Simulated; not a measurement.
```json
{"subject": "NaB (Fm-3m): phonons and vibrational spectra", "lattice_ang": [[0.0, 2.6525, 2.6525], [2.6525, 0.0, 2.6525], [2.6525, 2.6525, 0.0]], "atoms": [["Na", 0.0, 0.0, 0.0], ["B", 0.5, 0.5, 0.5]], "method": "DFT PBEsol, scalar-relativistic, plane waves, PAW", "program": "unnamed code", "settings_of_one_run": "cutoff 420 eV, 12×12×12 k-mesh, 4×4×4 q-mesh, Methfessel-Paxton occupations, smearing width 0.15 eV", "cost": "4 runs, 99 s in all on 4 threads of Intel Xeon Platinum 8488C (Sapphire Rapids), shared host (the runs of this entry)", "notes": "The program’s warnings: eigensolver not converged and vibrations at or below zero. With no gap, or one that is small against the smearing, the frequencies hang on the k mesh and the smearing, most of all near Kohn anomalies. A phonon run warned that its eigensolver left some bands unconverged in a pass. These are harmonic frequencies at zero temperature: anharmonic shifts, linewidths and thermal expansion are left out.", "results": {"space_group_after_relaxation_within_0p01_a": "Fm-3m", "volume_per_atom": "18.7 Å³", "electronic_character": "no gap on this mesh", "highest_optical_mode_at_the_zone_centre_no_lo_to_term": "306 cm⁻¹", "lowest_optical_zone_centre_mode": "306 cm⁻¹", "lowest_mode_on_the_q_mesh_acoustic_modes_at_gamma_apart": "-206 cm⁻¹", "highest_frequency_on_the_path_or_at_a_solved_wavevector": "306 cm⁻¹", "imaginary_modes_on_the_4x4x4_q_mesh": "yes"}}
```

[Logs are printed without paths, hosts, clocks, repeated set-up lines and the standing remarks that a program may print on its own settings, such as how far it seeks lower states.]

[Hosts, paths, dates, database ids (printed as entryN), source tags and the programs' standing remarks are cut or masked in the printed files.]
